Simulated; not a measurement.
## ZnCu (Pm-3m): phonon inputs changed

Aim: a phonon run on ZnCu (Pm-3m) at the usual settings, then tests of other inputs against it.

Method: DFT PBEsol, scalar-relativistic, plane waves, PAW.

## (1) Starting point

The structure is cubic, space group Pm-3m (No. 221). The conventional cell has a = 2.908 Å, b = 2.908 Å, c = 2.908 Å, α = 90.00°, β = 90.00°, γ = 90.00°. Nearest to Zn lie 8 Cu at 2.52 Å. Nearest to Cu lie 8 Zn at 2.52 Å. Farther neighbours are not listed.

## (2) Linear response at the zone centre

The cell comes from relaxations at this level that are not shown. The zone centre comes first: it holds the modes that light can see, as far as symmetry allows. No field response is asked, since the mesh shows no gap.

Contents of input.yaml:

```yaml
crystal:
  lattice:
    - [2.9081581508, 0.0, 0.0]
    - [0.0, 2.9081581508, 0.0]
    - [0.0, 0.0, 2.9081581508]
  atoms:
    - { symbol: Zn, position: [0.5, 0.5, 0.5] }
    - { symbol: Cu, position: [0.0, 0.0, 0.0] }
kpoints:
  mp_grid: { grid: [16, 16, 16] }
hamiltonian:
  xc: pbesol
scf:
  occupations: { method: methfessel_paxton, width: 0.15 }
output:
  eigenvalues: true
phonons:
  method: dfpt
```

Command:

```console
$ dft run input.yaml --threads 4 --pin off --max-ram 7168MiB --backend cpu --events-out ev --progress --plain --runs-dir out
```

Numbers of over 12 decimals in the logs are rounded to 6 here.

Log:

```text
Engine: dft, aarch64-unknown-linux-gnu
Pseudopotentials: kind: paw
Pseudopotential: Zn, paw, valence charge 12, recommended cutoff 420 eV (normal), Zn.paw
Pseudopotential: Cu, paw, valence charge 19, recommended cutoff 420 eV (normal), Cu.paw
Functional definition: PBEsol
  exchange = pbesol_x
  correlation = pbesol_c
Crystal: 2 atoms, lattice volume = 24.595 Å³
Basis set: ecut = 420 eV, 461 PW (Γ), exchange–correlation on 40×40×40 points (8 copies of the dense FFT grid, shifted against one another)
Bands: 20, of which v1, the nominal top of the filled ones, is band 16 counted from 1 (15 counted from 0)
Symmetry: 48 space group operations
k-points: 405 of 4096 (irreducible under 8 space group operations, time reversal used)
Non-local potential: Zn, projectors of the file, l = 0: 2, l = 1: 2, l = 2: 3, l = 3: 1
Non-local potential: Cu, projectors of the file, l = 0: 3, l = 1: 2, l = 2: 3, l = 3: 1
PAW form: soft (Blöchl's): semilocal exchange-correlation on the pseudo side does not see the compensation charge
PAW frozen core: Zn, regenerated for the run's functional, and the local potential with it (the file was generated under x = pbe(κ = 0.804, μ = 0.219515), c = pbe(β = 0.066725))
PAW frozen core: Cu, regenerated for the run's functional, and the local potential with it (the file was generated under x = pbe(κ = 0.804, μ = 0.219515), c = pbe(β = 0.066725))
PAW one-centre angular grid: Zn, 590 points (default); XC on 64 Gauss nodes
PAW one-centre angular grid: Cu, 590 points (default); XC on 64 Gauss nodes
Initial density: superposition of atomic densities (neutral atoms: chi_scale 0, normalization atom), corrected by the library's trained network
Initial wavefunctions: pseudopotential atomic-orbital guess
Functional: x = pbesol(κ = 0.804, μ = 0.123457), c = pbesol(β = 0.046)
SCF iter   1: F=—  HF=-9869.887198 eV  |F-HF|=—  |Δ(HF+E_count)|=         —  Δρ=1.39e-2  dr2=2.55e-2  ethr=1.77e-3  ⟨swp⟩=5.0  Hψ=33897  notcnv=0
preconditioner: auto → none  [metal: Δε(μ)=0.032 eV  Ē_g=12.983 eV  σ=0.150 eV  W_gap=0.18  n_scr=6 (ndim 8)  ℏωp=35.9 eV  f_vac=0.000  D(μ)=0.66/eV (n_scr^D=6)  sad-step TF]
SCF iter   2: F=—  HF=-9869.882160 eV  |F-HF|=—  |Δ(HF+E_count)|=   5.04e-3  S|Δr|=    0.00e0  Δρ=2.84e-3  dr2=1.27e-3  ethr=8.21e-5  ⟨swp⟩=2.1  Hψ=14241  notcnv=0  defer=1
SCF iter   3: F=—  HF=-9869.881858 eV  |F-HF|=—  |Δ(HF+E_count)|=   3.02e-4  S|Δr|=    0.00e0  Δρ=9.88e-4  dr2=1.35e-4  ethr=4.09e-6  ⟨swp⟩=1.1  Hψ=8084  notcnv=0  defer=7
SCF iter   4: F=—  HF=-9869.881810 eV  |F-HF|=—  |Δ(HF+E_count)|=   4.83e-5  S|Δr|=    0.00e0  Δρ=1.96e-4  dr2=4.99e-6  ethr=4.36e-7  ⟨swp⟩=2.0  Hψ=11947  notcnv=0  defer=7
SCF iter   5: F=—  HF=-9869.881801 eV  |F-HF|=—  |Δ(HF+E_count)|=   8.37e-6  S|Δr|=    0.00e0  Δρ=4.59e-5  dr2=2.29e-7  ethr=1.61e-8  ⟨swp⟩=2.0  Hψ=12531  notcnv=0  defer=7
SCF iter   6: F=—  HF=-9869.881801 eV  |F-HF|=—  |Δ(HF+E_count)|=   5.05e-7  S|Δr|=    0.00e0  Δρ=5.01e-6  dr2=2.23e-9  ethr=7.37e-10  ⟨swp⟩=2.0  Hψ=13029  notcnv=0  defer=7
SCF iter   7: F=—  HF=-9869.881801 eV  |F-HF|=—  |Δ(HF+E_count)|=   5.70e-9  S|Δr|=    0.00e0  Δρ=8.80e-7  dr2=1.08e-10  ethr=7.19e-12  ⟨swp⟩=2.2  Hψ=14173  notcnv=0  defer=7
SCF iter   8: F=-9869.881801 eV  HF=-9869.881801 eV  |F-HF|=1.82e-12  |Δ(HF+E_count)|=  6.55e-11  S|Δr|=    0.00e0  Δρ=3.83e-8  dr2=1.24e-13  ethr=1.00e-12  ⟨swp⟩=6.9  Hψ=39718  notcnv=0
SCF 1 converged in 8 iterations: F = -9869.881801 eV  dr2 = 1.24e-13
  greatest PAW one-centre occupation: 1.000 electrons in one spin orbital (limit 2), on the Cu atom at site 1 (counted from 0), in its partial waves of l = 0
DFPT response loops at Γ: preconditioner auto → Kerker (q_TF=auto, 2.836 Å⁻¹) (partly filled bands, converged f_vac=0.000); β = 1.00, the filter's whole step (`scf.mixing.beta` (0.50) is not read by the response loops under this deck's `scf.mixing.preconditioner`; to damp them name `kerker` or `kerker_dos`, under which they read `scf.mixing.beta`, and type it under 1.00, their step now; both keys bind the ground state too); Broyden in place of MSR1
SCF converged after 8 iterations
Stability not checked: this state was not tested for a lower state beside it, because cold or Methfessel-Paxton smearing, or corrected tetrahedra, fill the levels in a way that the test cannot read (fill_not_monotonic; see scf.lower_state_search)
Free energy (F): -9869.881801 eV
Harris-Foulkes:  -9869.881801 eV  (|F-HF|=1.82e-12)
Internal energy: -9869.880800 eV  (E = F + TS)
E sigma→0 (E₀):  -9869.881551 eV
Entropy (-TS):   -0.001001 eV (-0.500 meV/atom)
Fermi energy:    15.039090 eV
--- Per-component energies (eV) ---
  E_band       = -302.556516
  E_kinetic    = 432.879919
  E_local      = -5699.847452  (includes V_loc(G=0)·N_el)
  E_nonlocal   = 1003.605701
  E_hartree    = 2485.790741
  E_xc         = -226.429964
  E_vxc        = -170.138484  (∫ρ·V_xc dr)
  E_paw        = -3414.232929  (= ΣΔE_a)
  E_vpaw       = -840.637499  (= ΣTr[D̂ρ^β])
  E_aug_tail   = -0.000161  (compensation charges beyond the density's cutoff)
  E_ewald      = -4452.650212
  E_core_change = 1.003557  (= ΣΔE_core)
  E_smearing   = -0.001001  (= −TS)
  E_closure    = -0.000000  (closes the sum)
  Σ components = -9869.881801   (vs F -9869.881801, Δ=0.00e0)
--- Band table (eV; the first three rows and the last of 405) ---
  k-point 0: bands = [... 12 lower, 12.2765, 12.2765, 12.2765, 21.3220, 21.3220, 21.3220, 26.5171, 26.5171]
  k-point 1: bands = [... 12 lower, 12.2498, 12.2498, 12.2731, 20.6229, 21.4351, 21.4351, 26.5537, 26.9534]
  k-point 2: bands = [... 12 lower, 12.1758, 12.1758, 12.2634, 19.1633, 21.7678, 21.7678, 26.6642, 27.3322]
  k-point 404: bands = [... 12 lower, 12.5489, 12.5489, 19.1325, 19.4267, 19.4267, 19.4267, 19.6799, 19.6799]
--- Phonons (Γ-DFPT): 2 representative perturbations + reference, on 405 of 4096 k-points (Σ response iterations 8) ---
  k mesh reduced under 8 symmetry operations, with k and −k counted as one. Each operation leaves every solved perturbation unchanged. A smaller set is not used because it would not reduce the number of displacements times k-points to solve
  ASR residual: 7.720e-6 → 0.000e0 eV/Å²; symmetrization residual: 2.759e-6 eV/Å²
  ASR residual per site (eV/Å²): 7.00e-6 7.72e-6
  Γ frequencies (cm⁻¹): 0.00 0.00 0.00 210.51 210.51 210.51
  non-analytic LO–TO correction: not included (Born effective charges unavailable; polar crystals: no LO–TO splitting at Γ)
```

It took 16 s on 4 threads of Arm Neoverse V1, shared host; peak memory 0.91 GiB; 58 s of CPU time.

In the SCF lines HF is the Harris–Foulkes energy and dr2 the Hartree energy of the density residual, in eV; the loop may stop once dr2 is under the threshold and the program's other checks hold. Hψ counts applications of the Hamiltonian.

Numbers from this step:

- volume per atom: 12.30 Å³
- gap on the k-mesh: 0 eV
- sum-rule residual before enforcement: 7.72e-6 eV/Å²
- point group: m-3m
- highest optical mode at the zone centre (no LO-TO term): 210.5 cm⁻¹
- lowest optical zone-centre mode: 210.5 cm⁻¹

Patterns of degenerate modes are one choice out of their space. The modes at Γ (shares of kinetic energy by element, %):

| mode | frequency (cm⁻¹) | symmetry | Zn % | Cu % |
| --- | --- | --- | --- | --- |
| 1 | 0.0 | acoustic | 51 | 49 |
| 2 | 0.0 | acoustic | 51 | 49 |
| 3 | 0.0 | acoustic | 51 | 49 |
| 4 | 210.5 | T1u | 49 | 51 |
| 5 | 210.5 | T1u | 49 | 51 |
| 6 | 210.5 | T1u | 49 | 51 |

Displacements in mode 4 (210.5 cm⁻¹), the largest set to 1:
```
Zn1 -0.97  0.00  0.00
Cu2  1.00  0.00  0.00
```

Before it was imposed, the acoustic sum rule was missed by 7.7e-6 eV/Å². Small misses are needed for a sound result but don't prove that mesh and cutoff are converged. The lowest optical mode is real, 211 cm⁻¹.

## (3) Phonons on a q mesh

Stability and thermal properties need the whole zone. Linear response on a 4×4×4 q mesh gives force constants as far as a supercell of that size would.

input.yaml, as its differences from that of step 2:

```diff
@@ -18 +18,8 @@
   method: dfpt
+  qmesh: [4, 4, 4]
+  temperatures: { t_max: 1000, t_step: 50 }
+  qpath:
+    path:
+      - [[0.0, 0.0, 0.0], [0.0, 0.5, 0.0], [0.5, 0.5, 0.0], [0.0, 0.0, 0.0], [0.5, 0.5, 0.5], [0.0, 0.5, 0.0]]
+      - [[0.5, 0.5, 0.5], [0.5, 0.5, 0.0]]
+    npoints: 10
```

Log:

```text
[...]
Crystal: 2 atoms, lattice volume = 24.595 Å³
Basis set: ecut = 420 eV, 461 PW (Γ), exchange–correlation on 40×40×40 points (8 copies of the dense FFT grid, shifted against one another)
Bands: 20, of which v1, the nominal top of the filled ones, is band 16 counted from 1 (15 counted from 0)
Symmetry: 48 space group operations
k-points: 165 of 4096
[...]
SCF iter   1: F=—  HF=-9869.887199 eV  |F-HF|=—  |Δ(HF+E_count)|=         —  Δρ=1.39e-2  dr2=2.55e-2  ethr=1.77e-3  ⟨swp⟩=5.0  Hψ=13812  notcnv=0
[...]
SCF iter   8: F=-9869.881801 eV  HF=-9869.881801 eV  |F-HF|=0.00e0  |Δ(HF+E_count)|=  5.82e-11  S|Δr|=    0.00e0  Δρ=3.59e-8  dr2=1.08e-13  ethr=1.00e-12  ⟨swp⟩=7.0  Hψ=16125  notcnv=0
SCF 1 converged in 8 iterations: F = -9869.881801 eV  dr2 = 1.08e-13
[...]
phonons: the bands overlap, so this run is a metal and interpolates without the dipole-dipole term. If the crystal is really an insulator or semiconductor, its LO-TO splitting is missing
NSCF: frozen V_eff on 165 k-points
[...]
DFPT response loops at q = (0, 0, 0) (fractional): preconditioner auto → Kerker (q_TF=auto, 2.836 Å⁻¹) (partly filled bands, converged f_vac=0.000); β = 1.00, the filter's whole step (`scf.mixing.beta` (0.50) is not read by the response loops under this deck's `scf.mixing.preconditioner`; to damp them name `kerker` or `kerker_dos`, under which they read `scf.mixing.beta`, and type it under 1.00, their step now; both keys bind the ground state too); Broyden in place of MSR1
[...]
SCF converged after 8 iterations
[...]
Free energy (F): -9869.881801 eV
[...]
Internal energy: -9869.880800 eV  (E = F + TS)
E sigma→0 (E₀):  -9869.881551 eV
Entropy (-TS):   -0.001001 eV (-0.500 meV/atom)
Fermi energy:    15.039090 eV
[...]
--- Band table (eV; the first three rows and the last of 165) ---
  k-point 0: bands = [... 12 lower, 12.2765, 12.2765, 12.2765, 21.3220, 21.3220, 21.3220, 26.5171, 26.5171]
  k-point 1: bands = [... 12 lower, 12.2498, 12.2498, 12.2731, 20.6229, 21.4351, 21.4351, 26.5537, 26.9534]
  k-point 2: bands = [... 12 lower, 12.1758, 12.1758, 12.2634, 19.1633, 21.7678, 21.7678, 26.6642, 27.3322]
  k-point 164: bands = [... 12 lower, 12.5489, 12.5489, 19.1325, 19.4267, 19.4267, 19.4267, 19.6799, 19.6799]
--- Phonons (Γ-DFPT): 2 representative perturbations + reference (Σ response iterations 8) ---
  ASR residual: 7.503e-6 → 0.000e0 eV/Å²; symmetrization residual: 2.666e-6 eV/Å²
  ASR residual per site (eV/Å²): 7.50e-6 6.65e-6
  Γ frequencies (cm⁻¹): 0.00 0.00 0.00 210.51 210.51 210.51
--- Phonons (arbitrary-q DFPT): 10 irreducible q on the 4×4×4 mesh ---
  q = [0.0000, 0.0000, 0.0000] (star 1, of the zone-centre solve; hermiticity 1.02e-6, symmetrization 3.15e-12): -0.00 -0.00 -0.00 210.51 210.51 210.51
  q = [0.0000, 0.0000, 0.2500] (star 6, 4 solved perturbations in 4032 linear systems a pass and spin channel, the states on 1296 of 4096 k-point pairs; hermiticity 1.02e-6, symmetrization 1.82e-12): 88.99 88.99 104.23 194.85 194.85 204.64
[...]
q = [0.0000, 0.2500, -0.5000] (star 12, 6 solved perturbations on 1296 of 4096 k-point pairs; hermiticity 1.54e-6, symmetrization 1.07e-7): 80.66 81.09 154.23 156.48 214.08 220.91
[...]
sum rule: each row above includes the acoustic sum rule's correction from the zone centre's row sums; it moved no ω² by more than (0.18 cm⁻¹)²
  mesh force constants: q→R imaginary residual 3.82e-18; ASR residual 7.503e-6 → 0.000e0 eV/Å²; symmetrization residual 1.155e-14 eV/Å²
  interpolated dispersion: 62 rows × 6 modes
  density of states and harmonic sums: on the 24×24×24 q-mesh, interpolated from the force constants of a 4×4×4 supercell (no non-analytic term)
  largest difference from the sums on the solved wave vectors: F 6.25e-3 eV, S 1.03e-5 and C_V 4.02e-6 eV/K
  zero-point energy: 0.055257 eV/cell   skipped modes (ω ≤ 0): 3   left out of the sums: 3.62e-5 of the cell's modes: C_V's classical limit lies that fraction below 3 k_B per atom; for a crystal, a wire or a layer, F and S can be off by more, and a phonons.interpolated_qmesh denser along its periods is the remedy for the sampling
```

Elapsed: 8.4 min, on 4 threads; peak memory 3.1 GiB.

Numbers from this step:

```yaml
sum_rule_residual_before_enforcement: 7.50e-6 eV/Å²
lowest_frequency_on_the_path: 0 cm⁻¹
highest_frequency_on_the_path_or_at_a_solved_wavevector: 236.6 cm⁻¹
mean_frequency: 148.6 cm⁻¹
debye_temperature_second_moment: 296 K
logarithmic_mean_frequency: 133.4 cm⁻¹
lowest_mode_on_the_q_mesh_acoustic_modes_at_gamma_apart: 19.78 cm⁻¹
zero_point_energy_per_atom: 27.63 meV
heat_capacity_at_300_k: 23.77 J/(mol atoms K)
vibrational_entropy_at_300_k: 36.68 J/(mol atoms K)
```

Frequencies (cm⁻¹) solved at each irreducible wavevector; negative means imaginary. Frequencies by wavevector, by row:

```
q in reciprocal lattice units  star  mode 1  mode 2  mode 3  mode 4  mode 5  mode 6
                        0 0 0     1       0       0       0   210.5   210.5   210.5
                     0 0 0.25     6      89      89   104.2   194.8   194.8   204.6
                     0 0 -0.5     3   151.3   151.3   152.1   152.1   160.6   182.3
                  0 0.25 0.25    12    19.8   118.2   147.9   176.7   183.2   224.3
                  0 0.25 -0.5    12    80.7    81.1   154.2   156.5   214.1   220.9
                  0 -0.5 -0.5     3    23.2    23.2   158.5   167.1   236.6   236.6
               0.25 0.25 0.25     8    79.3    79.3   124.7   200.2   204.9   204.9
               0.25 0.25 -0.5    12    78.8    88.3   140.8   159.3   212.3   219.6
               0.25 -0.5 -0.5     6      79      79   148.7     161   215.5   215.5
               -0.5 -0.5 -0.5     1   149.5   149.5   149.5   173.7   173.7   173.7
```

Symmetry leaves 10 wavevectors to solve. The lowest mode among them, the acoustic zeros apart, lies at q = (0, 0.25, 0.25) and is real, 19.8 cm⁻¹.

## (4) Test: SCF threshold 0.001 eV

The change under test: SCF threshold 0.001 eV. Left out, the threshold of a response run is 1e-10 eV or tighter, since second derivatives need a tighter ground state than energies do; the typed value is looser. Against the base run the input also has a 2×2×2 q mesh and a cap on SCF iterations.

input.yaml, as its differences from that of step 3:

```diff
@@ -14,2 +14,4 @@
   occupations: { method: methfessel_paxton, width: 0.15 }
+  max_iter: 80
+  convergence: { dr2_threshold: 0.001 }
 output:
@@ -18,3 +20,3 @@
   method: dfpt
-  qmesh: [4, 4, 4]
+  qmesh: [2, 2, 2]
   temperatures: { t_max: 1000, t_step: 50 }
```

Log:

```text
Engine: dft, aarch64-unknown-linux-gnu
Pseudopotentials: kind: paw
Pseudopotential: Zn, paw, valence charge 12, recommended cutoff 420 eV (normal), Zn.paw
Pseudopotential: Cu, paw, valence charge 19, recommended cutoff 420 eV (normal), Cu.paw
Functional definition: PBEsol
  exchange = pbesol_x
  correlation = pbesol_c
Crystal: 2 atoms, lattice volume = 24.595 Å³
Basis set: ecut = 420 eV, 461 PW (Γ), exchange–correlation on 40×40×40 points (8 copies of the dense FFT grid, shifted against one another)
Bands: 20, of which v1, the nominal top of the filled ones, is band 16 counted from 1 (15 counted from 0)
Symmetry: 48 space group operations
k-points: 165 of 4096
Non-local potential: Zn, projectors of the file, l = 0: 2, l = 1: 2, l = 2: 3, l = 3: 1
Non-local potential: Cu, projectors of the file, l = 0: 3, l = 1: 2, l = 2: 3, l = 3: 1
PAW form: soft (Blöchl's): semilocal exchange-correlation on the pseudo side does not see the compensation charge
PAW frozen core: Zn, regenerated for the run's functional, and the local potential with it (the file was generated under x = pbe(κ = 0.804, μ = 0.219515), c = pbe(β = 0.066725))
PAW frozen core: Cu, regenerated for the run's functional, and the local potential with it (the file was generated under x = pbe(κ = 0.804, μ = 0.219515), c = pbe(β = 0.066725))
PAW one-centre angular grid: Zn, 590 points (default); XC on 64 Gauss nodes
PAW one-centre angular grid: Cu, 590 points (default); XC on 64 Gauss nodes
Initial density: superposition of atomic densities (neutral atoms: chi_scale 0, normalization atom), corrected by the library's trained network
Initial wavefunctions: pseudopotential atomic-orbital guess
Functional: x = pbesol(κ = 0.804, μ = 0.123457), c = pbesol(β = 0.046)
SCF iter   1: F=—  HF=-9869.887200 eV  |F-HF|=—  |Δ(HF+E_count)|=         —  Δρ=1.39e-2  dr2=2.55e-2  ethr=1.77e-3  ⟨swp⟩=5.0  Hψ=13812  notcnv=0
preconditioner: auto → none  [metal: Δε(μ)=0.032 eV  Ē_g=12.983 eV  σ=0.150 eV  W_gap=0.18  n_scr=6 (ndim 8)  ℏωp=35.9 eV  f_vac=0.000  D(μ)=0.66/eV (n_scr^D=6)  sad-step TF]
SCF iter   2: F=—  HF=-9869.882162 eV  |F-HF|=—  |Δ(HF+E_count)|=   5.04e-3  S|Δr|=    0.00e0  Δρ=2.84e-3  dr2=1.27e-3  ethr=8.21e-5  ⟨swp⟩=2.1  Hψ=5876  notcnv=0  defer=1
SCF iter   3: F=—  HF=-9869.881852 eV  |F-HF|=—  |Δ(HF+E_count)|=   3.11e-4  S|Δr|=    0.00e0  Δρ=9.88e-4  dr2=1.35e-4  ethr=4.09e-6  ⟨swp⟩=1.1  Hψ=3280  notcnv=0  defer=7
SCF iter   4: F=—  HF=-9869.881804 eV  |F-HF|=—  |Δ(HF+E_count)|=   4.79e-5  S|Δr|=    0.00e0  Δρ=1.98e-4  dr2=5.09e-6  ethr=4.36e-7  ⟨swp⟩=9.7  Hψ=28622  notcnv=0
SCF iter   5: F=-9869.881801 eV  HF=-9869.881801 eV  |F-HF|=1.56e-7  |Δ(HF+E_count)|=   3.04e-6  S|Δr|=    0.00e0  Δρ=4.57e-5  dr2=2.26e-7  ethr=1.64e-8  ⟨swp⟩=10.3  Hψ=28134  notcnv=0
SCF 1 converged in 5 iterations: F = -9869.881801 eV  dr2 = 2.26e-7
[...]
phonons: the bands overlap, so this run is a metal and interpolates without the dipole-dipole term. If the crystal is really an insulator or semiconductor, its LO-TO splitting is missing
NSCF: frozen V_eff on 165 k-points
NSCF: frozen V_eff on 405 k-points
DFPT response loops at q = (0, 0, 0) (fractional): preconditioner auto → Kerker (q_TF=auto, 2.836 Å⁻¹) (partly filled bands, converged f_vac=0.000); β = 1.00, the filter's whole step (`scf.mixing.beta` (0.50) is not read by the response loops under this deck's `scf.mixing.preconditioner`; to damp them name `kerker` or `kerker_dos`, under which they read `scf.mixing.beta`, and type it under 1.00, their step now; both keys bind the ground state too); Broyden in place of MSR1
NSCF: frozen V_eff on 1458 k-points
DFPT response loops at q = (0, 0, -0.5) (fractional): mixed as the last ones told, above
NSCF: frozen V_eff on 1458 k-points
DFPT response loops at q = (0, -0.5, -0.5) (fractional): mixed as the last ones told, above
```

It took 61 s on 4 threads; peak memory 1.3 GiB.

The run was cut off at the time limit after its SCF cycle had converged; no result of it is taken.

The program's message: “Warning: RAYON”

The fault put into the input: an SCF threshold too loose for phonons.

(Part 1 of 2 ends here.)

[Logs are printed without paths, hosts, clocks, repeated set-up lines and the standing remarks that a program may print on its own settings, such as how far it seeks lower states.]

[Hosts, paths, dates, database ids (printed as entryN), source tags and the programs' standing remarks are cut or masked in the printed files.]
